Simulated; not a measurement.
## Fe2B: parallel and opposed starts

Aim: find out whether Fe2B carries moments, and which collinear order costs least.

Program: an electronic-structure code. Level of theory: PBE; plane-wave spin-polarised DFT, collinear, PAW, self-consistent single point; PAW set soft_1. Results are calculated unless marked as measured.

**Measured values to reproduce.**

For Fe2B, tetragonal CuAl2-type (quoted from earlier experiment), “Structural transformation and magnetic properties of (Fe0.7Co0.3)2B alloys doped with 5d elements: A combined first-principles and experimental study” (2021, arxiv:2104.13724) quotes earlier work: moment (total moment per 3d atom) about 1.9 μB [rounded literature value quoted in introduction; per 3d atom, temperature not stated].

The database entry behind the starting cell differs from later determinations by our own check (0.1 to 0.3 % short, probably kX units), so it need not match the best structure at ambient conditions.

## (1) The starting structure

Symmetry: I4/mcm, No. 140, tetragonal system. Conventional cell: a = 5.099 Å, b = 5.099 Å, c = 4.240 Å, α = 90.00°, β = 90.00°, γ = 90.00°. Nearest to Fe lie 4 B at 2.18 Å and 3 Fe at 2.41 to 2.43 Å. B has 2 B at 2.12 Å and 8 Fe at 2.18 Å nearest. Farther neighbours are not listed.

## (2) Order 1, typed as ferro ++++

The first start has every moment pointing the same way.

input.yaml

```yaml
crystal:
  lattice:
    - [-2.5495, 2.5495, 2.12]
    - [2.5495, -2.5495, 2.12]
    - [2.5495, 2.5495, -2.12]
  atoms:
    - { symbol: Fe, position: [0.167, 0.667, 0.834], spin: 2.8 }
    - { symbol: Fe, position: [0.333, 0.167, 0.5], spin: 2.8 }
    - { symbol: Fe, position: [0.833, 0.333, 0.166], spin: 2.8 }
    - { symbol: Fe, position: [0.667, 0.833, 0.5], spin: 2.8 }
    - { symbol: B, position: [0.75, 0.75, 0.0] }
    - { symbol: B, position: [0.25, 0.25, 0.0] }
magnetization:
  spin_polarized: true
kpoints:
  mp_grid: { grid: [10, 10, 10] }
hamiltonian:
  xc: pbe
  pseudopotentials: { kind: paw, paw: { folder: soft_1 } }
scf:
  occupations: { method: fermi_dirac, width: 0.05 }
  lower_state_search: "off"
checkpoint:
  write: ground.run
  compress: false
  write_wavefunctions: false
  write_every: 100000
```

On the command line:

```bash
$ dft run input.yaml --threads 4 --pin off --max-ram 15360MiB --backend cpu --events-out ev --progress --plain --runs-dir out
```

Numbers of over 12 decimals in the logs are rounded to 6 here.

Log:

```text
Engine: dft, aarch64-unknown-linux-gnu
Pseudopotentials: kind: paw
Pseudopotential: Fe, paw, valence charge 16, recommended cutoff 420 eV (normal), soft_1/Fe.paw
Pseudopotential: B, paw, valence charge 3, recommended cutoff 420 eV (normal), soft_1/B.paw
Functional definition: PBE
  parameter kappa = 0.804
  parameter beta = 0.066725
  exchange = pbe_x(kappa = kappa, mu = beta*pi^2/3)
  correlation = pbe_c(beta = beta)
Crystal: 6 atoms, lattice volume = 55.120 Å³
Basis set: ecut = 420 eV, 1039 PW (Γ)
Bands: 49, of which v1, the nominal top of the filled ones, is band 35 counted from 1 (34 counted from 0)
Symmetry: 16 space group operations
Space group: I4/mcm (ITA 140), of the structure as read, at distance tolerance 3.8e-5 Å
Magnetic group: BNS 140.541 (UNI 1201), of the structure as read, at distance tolerance 3.8e-5 Å
k-points: 102 of 1000
Non-local potential: Fe, projectors of the file, l = 0: 3, l = 1: 2, l = 2: 3, l = 3: 1
Non-local potential: B, projectors of the file, l = 0: 2, l = 1: 2, l = 2: 1
PAW form: soft (Blöchl's): semilocal exchange-correlation on the pseudo side does not see the compensation charge
PAW one-centre angular grid: Fe, 590 points (default); XC on 64 Gauss nodes
PAW one-centre angular grid: B, 110 points (default); XC on 64 Gauss nodes
Initial density: superposition of atomic densities (chi_scale 0.1, normalization cell)
Starting moments: Σ|m| = 11.2 μB on 4 of 6 sites
Initial wavefunctions: pseudopotential atomic-orbital guess
Functional: x = pbe(κ = 0.804, μ = 0.219515), c = pbe(β = 0.066725)
SCF iter   1: F=—  HF=-18235.767897 eV  |F-HF|=—  |Δ(HF+E_count)|=         —  Δρ=8.61e-2 (↑8.61e-2 ↓3.61e-2)  dr2=4.55e0  dr2_m=1.05e0  M=8.640 μB ∫|m|=9.127 μB  β_m=0.30  ethr=3.10e-3  ⟨swp⟩=5.8  Hψ=31721  notcnv=0  defer=42
preconditioner: auto → Kerker (q_TF=auto, 2.839 Å⁻¹)  [metal: Δε(μ)=0.004 eV  Ē_g=8.388 eV  σ=0.050 eV  W_gap=0.02  n_scr=16 (ndim 8)  ℏωp=30.8 eV  f_vac=0.000  D(μ)=4.57/eV (n_scr^D=54)]
spin=Collinear: Kerker preconditioning applied to the charge; magnetization (m = ρ↑ − ρ↓) channel mixes plain (no charge-response kernel on spin).
SCF iter   2: F=—  HF=-18235.417886 eV  |F-HF|=—  |Δ(HF+E_count)|=   3.50e-1  Δρ=4.32e-2 (↑4.32e-2 ↓2.95e-2)  dr2=6.19e-1  dr2_m=5.54e-1  M=8.447 μB ∫|m|=9.047 μB  β_m=0.30  ethr=3.10e-3  ⟨swp⟩=2.5  Hψ=15354  notcnv=0  defer=815
SCF iter   3: F=—  HF=-18235.434301 eV  |F-HF|=—  |Δ(HF+E_count)|=   1.64e-2  Δρ=2.81e-2 (↑2.81e-2 ↓2.68e-2)  dr2=1.03e-1  dr2_m=3.55e-1  M=8.258 μB ∫|m|=8.946 μB  β_m=0.30  ethr=8.84e-4  ⟨swp⟩=2.0  Hψ=11424  notcnv=0  defer=815
SCF iter   4: F=—  HF=-18235.504594 eV  |F-HF|=—  |Δ(HF+E_count)|=   7.03e-2  Δρ=2.40e-2 (↑2.01e-2 ↓2.40e-2)  dr2=1.47e-2  dr2_m=2.43e-1  M=8.093 μB ∫|m|=8.843 μB  β_m=0.30  ethr=1.47e-4  ⟨swp⟩=3.0  Hψ=18055  notcnv=0  defer=844
SCF iter   5: F=—  HF=-18235.575134 eV  |F-HF|=—  |Δ(HF+E_count)|=   7.05e-2  Δρ=1.91e-2 (↑1.55e-2 ↓1.91e-2)  dr2=1.36e-2  dr2_m=1.50e-1  M=8.001 μB ∫|m|=8.795 μB  β_m=0.30  ethr=2.10e-5  ⟨swp⟩=2.7  Hψ=16595  notcnv=0  defer=839
SCF iter   6: F=—  HF=-18235.606252 eV  |F-HF|=—  |Δ(HF+E_count)|=   3.11e-2  Δρ=1.35e-2 (↑1.35e-2 ↓1.34e-2)  dr2=3.54e-4  dr2_m=9.13e-2  M=7.936 μB ∫|m|=8.761 μB  β_m=0.30  ethr=1.95e-5  ⟨swp⟩=2.1  Hψ=14484  notcnv=0  defer=839
SCF iter   7: F=—  HF=-18235.626628 eV  |F-HF|=—  |Δ(HF+E_count)|=   2.04e-2  Δρ=1.08e-2 (↑1.08e-2 ↓1.07e-2)  dr2=1.64e-4  dr2_m=5.82e-2  M=7.876 μB ∫|m|=8.725 μB  β_m=0.30  ethr=5.06e-7  ⟨swp⟩=2.0  Hψ=17455  notcnv=0  defer=840
SCF iter   8: F=—  HF=-18235.638540 eV  |F-HF|=—  |Δ(HF+E_count)|=   1.19e-2  Δρ=9.02e-3 (↑9.02e-3 ↓8.17e-3)  dr2=4.27e-4  dr2_m=3.73e-2  M=7.829 μB ∫|m|=8.695 μB  β_m=0.30  ethr=2.35e-7  ⟨swp⟩=2.3  Hψ=17864  notcnv=0  defer=837
Mixer restart at iter 8: flushing history
spin-set hold released at iteration 8 (site moments contracting): the magnetisation degrees of freedom join the quasi-Newton model from the next iteration; the mixer history was flushed
SCF iter   9: F=—  HF=-18235.645315 eV  |F-HF|=—  |Δ(HF+E_count)|=   6.77e-3  Δρ=7.34e-3 (↑7.34e-3 ↓6.65e-3)  dr2=2.51e-4  dr2_m=2.47e-2  M=7.788 μB ∫|m|=8.666 μB  β_m=0.52  ethr=2.35e-7  ⟨swp⟩=2.1  Hψ=16204  notcnv=0  defer=837
SCF iter  10: F=—  HF=-18235.655415 eV  |F-HF|=—  |Δ(HF+E_count)|=   1.01e-2  Δρ=2.15e-3 (↑1.81e-3 ↓2.15e-3)  dr2=1.25e-4  dr2_m=1.97e-3  M=7.645 μB ∫|m|=8.554 μB  β_m=0.82  ethr=2.35e-7  ⟨swp⟩=2.1  Hψ=17300  notcnv=0  defer=837
SCF iter  11: F=—  HF=-18235.656234 eV  |F-HF|=—  |Δ(HF+E_count)|=   8.19e-4  Δρ=1.08e-3 (↑1.08e-3 ↓2.61e-4)  dr2=6.11e-4  dr2_m=1.07e-4  M=7.584 μB ∫|m|=8.487 μB  β_m=0.70  ethr=1.78e-7  ⟨swp⟩=2.6  Hψ=17785  notcnv=0  defer=837
SCF iter  12: F=—  HF=-18235.656133 eV  |F-HF|=—  |Δ(HF+E_count)|=   1.01e-4  Δρ=5.19e-4 (↑2.59e-4 ↓5.19e-4)  dr2=2.22e-4  dr2_m=2.00e-5  M=7.577 μB ∫|m|=8.481 μB  β_m=0.64  ethr=1.78e-7  ⟨swp⟩=2.3  Hψ=17529  notcnv=0  defer=837
SCF iter  13: F=—  HF=-18235.656120 eV  |F-HF|=—  |Δ(HF+E_count)|=   1.29e-5  Δρ=1.61e-4 (↑5.34e-5 ↓1.61e-4)  dr2=9.28e-6  dr2_m=4.46e-6  M=7.573 μB ∫|m|=8.472 μB  β_m=0.82  ethr=1.78e-7  ⟨swp⟩=2.3  Hψ=13428  notcnv=0  defer=837
SCF iter  14: F=—  HF=-18235.656130 eV  |F-HF|=—  |Δ(HF+E_count)|=   9.74e-6  Δρ=2.95e-5 (↑2.95e-5 ↓2.77e-5)  dr2=3.52e-8  dr2_m=3.91e-7  M=7.570 μB ∫|m|=8.467 μB  β_m=0.84  ethr=1.43e-10  ⟨swp⟩=2.0  Hψ=31182  notcnv=0
SCF iter  15: F=-18235.656130 eV  HF=-18235.656130 eV  |F-HF|=2.32e-9  |Δ(HF+E_count)|=   5.07e-7  Δρ=9.51e-6 (↑2.30e-6 ↓9.51e-6)  dr2=3.53e-8  dr2_m=1.39e-8  M=7.569 μB ∫|m|=8.465 μB  ethr=5.03e-11  ⟨swp⟩=3.0  Hψ=24776  notcnv=0
SCF 1 converged in 15 iterations: F = -18235.656130 eV  dr2 = 3.53e-8
  greatest PAW one-centre occupation: 1.000 electrons in one spin orbital (limit 2), on the Fe atom at site 2 (counted from 0), in its partial waves of l = 1
SCF converged after 15 iterations
Magnetization: 7.5690 μB (38.7845 up, 31.2155 down)
Absolute magnetization: 8.4658 μB (∫|ρ↑−ρ↓|, with the PAW one-centre terms)
Spin contamination: 0.1515 ħ² per cell (⟨S²⟩ above its minimum at these occupations)
Per-site moments (μB) at R_I (Å): [(1.941224, 0.897299), (1.941224, 0.897299), (1.941224, 0.897299), (1.941224, 0.897299), (-0.123144, 0.874500), (-0.123144, 0.874500)]
Free energy (F): -18235.656130 eV
Harris-Foulkes:  -18235.656130 eV  (|F-HF|=2.32e-9)
Internal energy: -18235.619288 eV  (E = F + TS)
E sigma→0 (E₀):  -18235.637709 eV
Entropy (-TS):   -0.036842 eV (-6.140 meV/atom)
Fermi energy:    18.252133 eV
--- Per-component energies (eV) ---
  E_band       = -821.757736
  E_kinetic    = 1422.234254
  E_local      = -8980.550012  (includes V_loc(G=0)·N_el)
  E_nonlocal   = 1167.497401
  E_hartree    = 3758.069533
  E_xc         = -511.242004
  E_vxc        = -650.030230  (∫ρ·V_xc dr)
  E_paw        = -5678.620532  (= ΣΔE_a)
  E_vpaw       = -1297.022924  (= ΣTr[D̂ρ^β])
  E_aug_tail   = -0.003675  (compensation charges beyond the density's cutoff)
  E_ewald      = -9413.004252
  E_smearing   = -0.036842  (= −TS)
  E_closure    = 0.000000  (closes the sum)
  Σ components = -18235.656130   (vs F -18235.656130, Δ=0.00e0)
```

Elapsed: 12 s, on 4 threads of Arm Neoverse V1, shared host; peak memory 0.61 GiB.

Site moment by atom:

```csv
atom,site moment (μB)
Fe1,1.94
Fe2,1.94
Fe3,1.94
Fe4,1.94
B5,-0.12
B6,-0.12
```

The run ends ferromagnetic, with moments up to 1.94 μB.

## (3) Run 2 (antiferro q=(0,0,1/2) +−−++−−+)

Wavevectors q are in fractions of the reciprocal vectors of the first cell as typed.

Now an order with opposed moments, at the same cutoff and smearing.

This order needs a doubled cell of 12 atoms.

input.yaml, the sections that differ from step 2:

```yaml
crystal:
  lattice:
    - [-2.5495, 2.5495, 2.12]
    - [2.5495, -2.5495, 2.12]
    - [5.099, 5.099, -4.24]
  atoms:
    - { symbol: Fe, position: [0.167, 0.667, 0.417], spin: 2.8 }
    - { symbol: Fe, position: [0.167, 0.667, 0.917], spin: -2.8 }
    - { symbol: Fe, position: [0.333, 0.167, 0.25], spin: -2.8 }
    - { symbol: Fe, position: [0.333, 0.167, 0.75], spin: 2.8 }
    - { symbol: Fe, position: [0.833, 0.333, 0.083], spin: 2.8 }
    - { symbol: Fe, position: [0.833, 0.333, 0.583], spin: -2.8 }
    - { symbol: Fe, position: [0.667, 0.833, 0.25], spin: -2.8 }
    - { symbol: Fe, position: [0.667, 0.833, 0.75], spin: 2.8 }
    - { symbol: B, position: [0.75, 0.75, 0.0] }
    - { symbol: B, position: [0.75, 0.75, 0.5] }
    - { symbol: B, position: [0.25, 0.25, 0.0] }
    - { symbol: B, position: [0.25, 0.25, 0.5] }
kpoints:
  mp_grid: { grid: [10, 10, 5] }
# magnetization, hamiltonian, scf, checkpoint: as in step 2
```

Log:

```text
[...]
Crystal: 12 atoms, lattice volume = 110.239 Å³
Basis set: ecut = 420 eV, 2107 PW (Γ)
Bands: 98, of which v1, the nominal top of the filled ones, is band 70 counted from 1 (69 counted from 0)
Symmetry: 8 space group operations
[...]
k-points: 93 of 500
[...]
Starting moments: Σ|m| = 22.4 μB on 8 of 12 sites
Starting magnetic order: antiferromagnet; a translation exchanges its spin sublattices: spin-degenerate at every k-point
[...]
SCF iter   1: F=—  HF=-36470.741142 eV  |F-HF|=—  |Δ(HF+E_count)|=         —  Δρ=8.14e-2 (↑8.14e-2 ↓8.14e-2)  dr2=1.10e1  dr2_m=4.00e0  M=0.000 μB ∫|m|=16.912 μB  β_m=0.30  ethr=3.10e-3  ⟨swp⟩=4.1  Hψ=27610  notcnv=0  defer=638
[...]
SCF iter  83: F=—  HF=-36470.241412 eV  |F-HF|=—  |Δ(HF+E_count)|=   4.30e-2  Δρ=4.54e-3 (↑4.54e-3 ↓4.54e-3)  dr2=5.16e-3  dr2_m=1.92e-2  M=0.000 μB ∫|m|=13.592 μB  ethr=2.19e-7  ⟨swp⟩=2.0  Hψ=34453  notcnv=0
[...]
iteration 83: the SCF's residuals had fallen too slowly under its mixing. It goes on by minimising its free energy, and can end on another state than longer mixing would; under `scf.algorithm: density_mixing` no SCF does so, but by `scf.convergence.dm_fallback`
SCF iter  84: F=—  HF=-36470.249160 eV  |F-HF|=—  |Δ(HF+E_count)|=   7.75e-3  Δρ=3.80e-3 (↑3.80e-3 ↓3.80e-3)  dr2=4.68e-3  dr2_m=1.34e-2  M=0.000 μB ∫|m|=13.429 μB  ethr=2.19e-7  ⟨swp⟩=5.9  Hψ=55025  notcnv=0
[...]
SCF iter  92: F=-36470.414634 eV  HF=-36470.414634 eV  |F-HF|=4.51e-9  |Δ(HF+E_count)|=  1.46e-11  Δρ=3.07e-6 (↑3.07e-6 ↓3.07e-6)  dr2=6.65e-9  dr2_m=7.77e-9  M=0.000 μB ∫|m|=10.355 μB  ethr=4.75e-12  ⟨swp⟩=2.0  Hψ=30513  notcnv=0
SCF 1 converged in 92 iterations: F = -36470.414634 eV  dr2 = 6.65e-9
[...]
SCF converged after 92 iterations
Stability not told: the SCF's own minimisation came to no verdict on its close; the lowest value that the minimisation read is 3.1e-2 (residual 2.3e-6): no lower mode is shown, and none is ruled out
Magnetization: 0.0000 μB (70.0000 up, 70.0000 down)
Absolute magnetization: 10.4269 μB (∫|ρ↑−ρ↓|, with the PAW one-centre terms)
[...]
Per-site moments (μB) at R_I (Å): [(-0.352428, 0.897299), (0.352428, 0.897299), (-1.976963, 0.897299), (1.976963, 0.897299), (-0.352428, 0.897299), (0.352428, 0.897299), (-1.976963, 0.897299), (1.976963, 0.897299), (6.387571408195735e-17, 0.874500), (-3.4331231351506956e-17, 0.874500), (1.7271137452135643e-16, 0.874500), (-1.5619260415845207e-16, 0.874500)]
Free energy (F): -36470.414634 eV
[...]
Internal energy: -36470.330804 eV  (E = F + TS)
E sigma→0 (E₀):  -36470.372719 eV
Entropy (-TS):   -0.083830 eV (-6.986 meV/atom)
Fermi energy:    18.170693 eV
[...]
--- Band table (eV; the first three rows and the last of 186) ---
  k-point 0 ↑: bands = [... 66 lower, 17.7166, 17.7436, 17.8508, 18.2741, 18.4804, 18.4859, 18.5351, 18.6990, ... 24 higher]
  k-point 1 ↑: bands = [... 66 lower, 17.7188, 17.8048, 17.8950, 18.3771, 18.4674, 18.5301, 18.5409, 18.7301, ... 24 higher]
  k-point 2 ↑: bands = [... 66 lower, 17.7588, 17.8580, 17.9526, 18.4441, 18.5216, 18.6502, 18.7006, 18.7730, ... 24 higher]
  k-point 92 ↓: bands = [... 66 lower, 17.4879, 17.6474, 17.9123, 18.0090, 18.0283, 18.2878, 18.5542, 18.7024, ... 24 higher]
```

Elapsed: 7.2 min, on 4 threads; peak memory 3.6 GiB; 29 min of CPU time.

Site moment by atom:

```csv
atom,site moment (μB)
Fe1,-0.35
Fe2,0.35
Fe3,-1.98
Fe4,1.98
Fe5,-0.35
Fe6,0.35
Fe7,-1.98
Fe8,1.98
B9,0.00
B10,0.00
B11,0.00
B12,0.00
```

The run ends antiferromagnetic, with moments up to 1.98 μB; some typed moments turned over, 74.8 meV an atom above the first run in free energy.

## (4) Run 3 (antiferro q=(1/2,1/2,1/2) +−+−+−+−)

A self-consistent run from these starting moments shows which magnetic state they lead to.

This order needs a doubled cell of 12 atoms.

This run holds the same structure in another cell (a 4.183 → 8.365 Å, b 4.183 → 4.240 Å, c 8.365 → 5.099 Å, α 104.9 → 90.0°, β 104.9 → 52.4°, γ 119.1 → 59.5°).

input.yaml, the sections that differ from step 3:

```yaml
crystal:
  lattice:
    - [-5.099, 5.099, 4.24]
    - [0.0, 0.0, 4.24]
    - [0.0, 5.099, 0.0]
  atoms:
    - { symbol: Fe, position: [0.333, 0.667, 0.834], spin: 2.8 }
    - { symbol: Fe, position: [0.833, 0.667, 0.834], spin: -2.8 }
    - { symbol: Fe, position: [0.833, 0.167, 0.5], spin: 2.8 }
    - { symbol: Fe, position: [0.333, 0.167, 0.5], spin: -2.8 }
    - { symbol: Fe, position: [0.167, 0.333, 0.166], spin: 2.8 }
    - { symbol: Fe, position: [0.667, 0.333, 0.166], spin: -2.8 }
    - { symbol: Fe, position: [0.667, 0.833, 0.5], spin: 2.8 }
    - { symbol: Fe, position: [0.167, 0.833, 0.5], spin: -2.8 }
    - { symbol: B, position: [0.0, 0.75, 0.0] }
    - { symbol: B, position: [0.5, 0.75, 0.0] }
    - { symbol: B, position: [0.0, 0.25, 0.0] }
    - { symbol: B, position: [0.5, 0.25, 0.0] }
kpoints:
  mp_grid: { grid: [5, 10, 10] }
# magnetization, hamiltonian, scf, checkpoint: as in step 3
```

Log:

```text
[...]
Crystal: 12 atoms, lattice volume = 110.239 Å³
Basis set: ecut = 420 eV, 2135 PW (Γ)
Bands: 98, of which v1, the nominal top of the filled ones, is band 70 counted from 1 (69 counted from 0)
Symmetry: 8 space group operations
[...]
k-points: 108 of 500
[...]
Starting moments: Σ|m| = 22.4 μB on 8 of 12 sites
[...]
Free energy (F): -36470.226440 eV
[...]
Internal energy: -36470.113921 eV  (E = F + TS)
E sigma→0 (E₀):  -36470.170180 eV
Entropy (-TS):   -0.112519 eV (-9.377 meV/atom)
Fermi energy:    18.276087 eV
[...]
[key lines of the parts left out:]
SCF converged after 17 iterations
Magnetization: 0.0000 μB (70.0000 up, 70.0000 down)
```

Elapsed: 39 s, on 4 threads; peak memory 1.5 GiB; 2.6 min of CPU time.

Site moment by atom:

```csv
atom,site moment (μB)
Fe1,1.62
Fe2,-1.62
Fe3,1.62
Fe4,-1.62
Fe5,1.62
Fe6,-1.62
Fe7,1.62
Fe8,-1.62
B9,0.00
B10,0.00
B11,0.00
B12,0.00
```

The run ends antiferromagnetic, with moments up to 1.62 μB, 90.5 meV an atom above the first run in free energy.

## (5) Run 4 (antiferro q=(0,0,1/2) +−+−+−+−)

The density is converged from the given moments; the state reached depends on that start.

This order needs a doubled cell of 12 atoms.

input.yaml, the sections that differ from step 4:

```yaml
crystal:
  lattice:
    - [-2.5495, 2.5495, 2.12]
    - [2.5495, -2.5495, 2.12]
    - [5.099, 5.099, -4.24]
  atoms:
    - { symbol: Fe, position: [0.167, 0.667, 0.417], spin: 2.8 }
    - { symbol: Fe, position: [0.167, 0.667, 0.917], spin: -2.8 }
    - { symbol: Fe, position: [0.333, 0.167, 0.25], spin: 2.8 }
    - { symbol: Fe, position: [0.333, 0.167, 0.75], spin: -2.8 }
    - { symbol: Fe, position: [0.833, 0.333, 0.083], spin: 2.8 }
    - { symbol: Fe, position: [0.833, 0.333, 0.583], spin: -2.8 }
    - { symbol: Fe, position: [0.667, 0.833, 0.25], spin: 2.8 }
    - { symbol: Fe, position: [0.667, 0.833, 0.75], spin: -2.8 }
    - { symbol: B, position: [0.75, 0.75, 0.0] }
    - { symbol: B, position: [0.75, 0.75, 0.5] }
    - { symbol: B, position: [0.25, 0.25, 0.0] }
    - { symbol: B, position: [0.25, 0.25, 0.5] }
kpoints:
  mp_grid: { grid: [10, 10, 5] }
# magnetization, hamiltonian, scf, checkpoint: as in step 4
```

Log:

```text
[...]
Crystal: 12 atoms, lattice volume = 110.239 Å³
Basis set: ecut = 420 eV, 2107 PW (Γ)
Bands: 98, of which v1, the nominal top of the filled ones, is band 70 counted from 1 (69 counted from 0)
Symmetry: 8 space group operations
[...]
k-points: 93 of 500
[...]
Starting moments: Σ|m| = 22.4 μB on 8 of 12 sites
[...]
Free energy (F): -36470.473031 eV
[...]
Internal energy: -36470.368002 eV  (E = F + TS)
E sigma→0 (E₀):  -36470.420516 eV
Entropy (-TS):   -0.105029 eV (-8.752 meV/atom)
Fermi energy:    18.219853 eV
[...]
[key lines of the parts left out:]
SCF converged after 23 iterations
Magnetization: 0.0000 μB (70.0000 up, 70.0000 down)
```

Elapsed: 35 s, on 4 threads; peak memory 1.3 GiB; 2.3 min of CPU time.

The run ends antiferromagnetic, with moments up to 1.80 μB, 69.9 meV an atom above the first run in free energy.

(Continued in part 2 of 2.)

[Logs and program files are shortened in this print: banners, set-up blocks, solver, clock and traceback lines can be left out without a mark of their own.]

[Logs are printed without paths, hosts, clocks, repeated set-up lines and the standing remarks that a program may print on its own settings, such as how far it seeks lower states.]

[Hosts, paths, dates, database ids (printed as entryN), source tags and the programs' standing remarks are cut or masked in the printed files.]

[Where a cell is said to come from a database of computed structures, the database is the Materials Project.]
